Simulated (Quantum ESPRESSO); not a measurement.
**CoTe: parallel and opposed starts**

Wanted: the moments of CoTe and the energy of each order that was tried.

Program: Quantum ESPRESSO 7.5. Level of theory: LDA; plane waves with GBRV 1.5 LDA potentials, no spin-orbit coupling. Results are calculated unless marked as measured.

Most raw output is cut from this account.

The database entry behind the starting cell differs from later determinations by our own check (0.1 to 0.3 % short, probably kX units), so it need not match the best structure at ambient conditions.

## (1) Set-up

The structure is hexagonal, space group P6_3/mmc (No. 194). The conventional cell has a = 3.886 Å, b = 3.886 Å, c = 5.360 Å, α = 90.00°, β = 90.00°, γ = 120.00°. Co has 6 Te at 2.61 Å and 2 Co at 2.68 Å nearest. Nearest to Te lie 6 Co at 2.61 Å. Farther neighbours and most contacts between anions are not listed.

The cell comes from the Crystallography Open Database.

## (2) Start 1: ferro ++

The signs are those of the starting moments on the seeded atoms, the atoms that are given a moment.

pw.in reads:

```
&CONTROL
  calculation = 'scf'
  prefix = 'pwscf'
  outdir = './tmp'
  pseudo_dir = './pseudo'
  disk_io = 'nowf'
/
&SYSTEM
  ibrav = 0
  celldm(1) = 8
  nat = 4
  ntyp = 2
  ecutwfc = 40
  ecutrho = 280
  nbnd = 35
  occupations = 'smearing'
  smearing = 'fd'
  degauss = 0.00367493
  nspin = 2
  starting_magnetization(1) = 0.1765
  starting_magnetization(2) = 0
/
&ELECTRONS
  conv_thr = 8d-09
  electron_maxstep = 150
  mixing_beta = 0.3
/
ATOMIC_SPECIES
Co     58.9332 co_lda_v1.2.uspp.F.UPF
Te    127.6000 te_lda_v1.uspp.F.UPF
CELL_PARAMETERS alat
   0.9179344650370    0.0000000000000    0.0000000000000
  -0.4589672325185    0.7949545657298    0.0000000000000
   0.0000000000000    0.0000000000000    1.2661165034993
ATOMIC_POSITIONS crystal
Co      0.0000000000    0.0000000000    0.0000000000
Co      0.0000000000    0.0000000000    0.5000000000
Te      0.3333333333    0.6666666667    0.2500000000
Te      0.6666666667    0.3333333333    0.7500000000
K_POINTS automatic
6 6 6 0 0 0
```

Command:

```sh
OMP_NUM_THREADS=1 mpirun -n 4 pw.x -nk 4 -in pw.in > pw.out
```

Wall time 27 s (4 MPI ranks of Intel Xeon Platinum 8488C (Sapphire Rapids), shared host); peak memory 0.47 GiB.

Spin moment in the atom's sphere by atom:

```tsv
atom	spin moment in the atom's sphere (μB)
Co1	-0.0001
Co2	-0.0001
Te3	0.0000
Te4	0.0000
```

This step gave:

| Quantity | Value |
| --- | --- |
| smearing term TS | 0.03158 eV |
| magnetization | 0 μB |
| absolute magnetization | 0 μB |
| final state | non-magnetic |

Valence density in the ac plane at fractional y = 0.000, with atoms of Co within 0.2 Å of it. It is the smooth field of the valence electrons, not physical close to the nuclei.

Ten steps, logarithmic in the rise over the least value, from '0' (0 e/Å³) to '9' (43 e/Å³), each cell a mean:
```
97410000000258
65210000000135
21100000000012
00000000000000
00000000000000
10000000000000
22100000000012
75310000000146
98410000000268
98510000000268
76310000000147
43100000000123
11000000000001
00000000000000
00000000000000
11000000000001
54200000000124
87410000000257
98510000000269
```
Columns run along a (3.9 Å), rows up along c (5.4 Å). Atoms in or near the plane, at fractional coordinates: Co at (0.00, 0.00), Co at (0.00, 0.50).

## (3) Start 2: antiferro q=(0,1/2,0) +−−+

This order needs a doubled cell of 8 atoms. The wavevector q is in fractions of the reciprocal vectors of the crystal's primitive cell, as the cells of these inputs are built from it; moments change sign between cells as cos(2π q·R).

pw.in reads:

```
&CONTROL
  calculation = 'scf'
  prefix = 'pwscf'
  outdir = './tmp'
  pseudo_dir = './pseudo'
  disk_io = 'nowf'
/
&SYSTEM
  ibrav = 0
  celldm(1) = 8
  nat = 8
  ntyp = 3
  ecutwfc = 40
  ecutrho = 280
  nbnd = 59
  occupations = 'smearing'
  smearing = 'fd'
  degauss = 0.00367493
  nspin = 2
  starting_magnetization(1) = 0.1765
  starting_magnetization(2) = -0.1765
  starting_magnetization(3) = 0
/
&ELECTRONS
  conv_thr = 1.6d-08
  electron_maxstep = 150
  mixing_beta = 0.3
/
ATOMIC_SPECIES
Co1    58.9332 co_lda_v1.2.uspp.F.UPF
Co2    58.9332 co_lda_v1.2.uspp.F.UPF
Te    127.6000 te_lda_v1.uspp.F.UPF
CELL_PARAMETERS alat
   0.9179344650370    0.0000000000000    0.0000000000000
  -0.9179344650370    1.5899091314596    0.0000000000000
   0.0000000000000    0.0000000000000    1.2661165034993
ATOMIC_POSITIONS crystal
Co1     0.0000000000    0.0000000000    0.0000000000
Co2     0.0000000000    0.5000000000    0.0000000000
Co2     0.0000000000    0.0000000000    0.5000000000
Co1     0.0000000000    0.5000000000    0.5000000000
Te      0.3333333333    0.3333333334    0.2500000000
Te      0.3333333333    0.8333333333    0.2500000000
Te      0.6666666667    0.1666666666    0.7500000000
Te      0.6666666667    0.6666666666    0.7500000000
K_POINTS automatic
6 3 6 0 0 0
```

Wall time 2.3 min (4 MPI ranks); peak memory 0.93 GiB; 9.1 min of CPU time.

Spin moment in the atom's sphere by atom:

```tsv
atom	spin moment in the atom's sphere (μB)
Co1	-0.0003
Co2	0.0007
Co3	0.0007
Co4	-0.0003
Te5	0.0000
Te6	0.0000
Te7	0.0000
Te8	0.0000
```

This step gave:

| Quantity | Value |
| --- | --- |
| smearing term TS | 0.06316 eV |
| magnetization | 0 μB |
| absolute magnetization | 0 μB |
| final state | non-magnetic |

Valence density in the bc plane at fractional x = 0.000, with atoms of Co within 0.2 Å of it. It is the smooth field of the valence electrons, not physical close to the nuclei.

Ten steps, logarithmic in the rise over the least value, from '_' (0 e/Å³) to '@' (39 e/Å³), each cell a mean:
```
%%**::__________..==##%%**::__________..==##
==--..____________..====--..____________..==
..__________________....__________________..
____________________________________________
..__________________....__________________..
++--..____________::==++--..____________::==
@@**::__________..==%%@@**::__________..==%%
@@##--__________..==%%@@##--__________..==%%
##++..____________--**##++..____________--**
::..______________..::::..______________..::
____________________________________________
____________________________________________
--..______________..::--..______________..::
##++..____________--**##++..____________--**
@@##--__________..++%%@@##--__________..++%%
```
Columns run along b (7.8 Å), rows up along c (5.4 Å). Atoms in or near the plane, at fractional coordinates: Co at (0.00, 0.00), Co at (0.50, 0.00), Co at (0.00, 0.50), Co at (0.50, 0.50).

## (4) Run 3 (antiferro q=(0,1/2,1/2) +−+−)

This order needs a doubled cell of 8 atoms.

Edit pw.in of step 3 so:

```diff
@@ -35,3 +35,3 @@
   -0.9179344650370    1.5899091314596    0.0000000000000
-   0.0000000000000    0.0000000000000    1.2661165034993
+  -0.4589672325185    0.7949545657298    1.2661165034993
 ATOMIC_POSITIONS crystal
@@ -39,8 +39,8 @@
 Co2     0.0000000000    0.5000000000    0.0000000000
-Co2     0.0000000000    0.0000000000    0.5000000000
-Co1     0.0000000000    0.5000000000    0.5000000000
-Te      0.3333333333    0.3333333334    0.2500000000
-Te      0.3333333333    0.8333333333    0.2500000000
-Te      0.6666666667    0.1666666666    0.7500000000
-Te      0.6666666667    0.6666666666    0.7500000000
+Co1     0.0000000000    0.7500000000    0.5000000000
+Co2     0.0000000000    0.2500000000    0.5000000000
+Te      0.3333333333    0.2083333333    0.2500000000
+Te      0.3333333333    0.7083333333    0.2500000000
+Te      0.6666666667    0.7916666666    0.7500000000
+Te      0.6666666667    0.2916666666    0.7500000000
 K_POINTS automatic
```

Wall time 1.9 min (4 MPI ranks); peak memory 0.96 GiB.

Spin moment in the atom's sphere by atom:

```tsv
atom	spin moment in the atom's sphere (μB)
Co1	0.0002
Co2	0.0005
Co3	0.0002
Co4	0.0005
Te5	0.0000
Te6	0.0000
Te7	0.0000
Te8	0.0000
```

Read from the output:

```yaml
smearing_term_ts: 0.06316 eV
magnetization: 0 μB
absolute_magnetization: 0 μB
final_state: non-magnetic
```

## (5) Start 4: no spin polarisation

pw.in reads:

```
&CONTROL
  calculation = 'scf'
  prefix = 'pwscf'
  outdir = './tmp'
  pseudo_dir = './pseudo'
  disk_io = 'nowf'
/
&SYSTEM
  ibrav = 0
  celldm(1) = 8
  nat = 4
  ntyp = 2
  ecutwfc = 40
  ecutrho = 280
  nbnd = 32
  occupations = 'smearing'
  smearing = 'fd'
  degauss = 0.00367493
/
&ELECTRONS
  conv_thr = 8d-09
  electron_maxstep = 150
  mixing_beta = 0.3
/
ATOMIC_SPECIES
Co     58.9332 co_lda_v1.2.uspp.F.UPF
Te    127.6000 te_lda_v1.uspp.F.UPF
CELL_PARAMETERS alat
   0.9179344650370    0.0000000000000    0.0000000000000
  -0.4589672325185    0.7949545657298    0.0000000000000
   0.0000000000000    0.0000000000000    1.2661165034993
ATOMIC_POSITIONS crystal
Co      0.0000000000    0.0000000000    0.0000000000
Co      0.0000000000    0.0000000000    0.5000000000
Te      0.3333333333    0.6666666667    0.2500000000
Te      0.6666666667    0.3333333333    0.7500000000
K_POINTS automatic
6 6 6 0 0 0
```

Wall time 17 s (4 MPI ranks); peak memory 0.41 GiB.

Numbers from this step:

```
smearing term TS : 0.03158 eV
final state      : non-magnetic (no spin polarisation)
```

## (6) Ranking

An order is kept where moments of 0.15 μB or more survive with the typed signs; meshes match where a doubled cell samples the same k points as the first cell.

Orders:

```tsv
start	final state	typed order kept	energy over the lowest (meV a seeded atom)	largest site moment (μB)	net moment (μB a cell of the first run)	mesh matched	CPU time (s)
ferro ++	non-magnetic	no	0	0	0	yes	107.7
antiferro q=(0,1/2,0) +--+	non-magnetic	no	0	7.30e-4	0	yes	548.4
antiferro q=(0,1/2,1/2) +-+-	non-magnetic	no	0.003092	0	6.79e-4	yes	451.4
no spin polarisation	non-magnetic	-	0	0	0	yes	66.24
```

## (7) What came out

| Item | Value |
| --- | --- |
| lowest state found | non-magnetic (from ferro ++, antiferro q=(0,1/2,0) +--+, antiferro q=(0,1/2,1/2) +-+- and no spin polarisation) |
| largest site moment | 0 μB |

What this shows: The lowest state carries no moment, and no start kept one. This is the lowest of 4 collinear or spinless starts, no proof of the ground state.

[Logs and program files are shortened in this print: banners, set-up blocks, solver, clock and traceback lines can be left out without a mark of their own.]

[Logs are printed without paths, hosts, clocks, repeated set-up lines and the standing remarks that a program may print on its own settings, such as how far it seeks lower states.]

[Hosts, paths, dates, database ids (printed as entryN), source tags and the programs' standing remarks are cut or masked in the printed files.]

[Where a cell is said to come from a database of computed structures, the database is the Materials Project.]
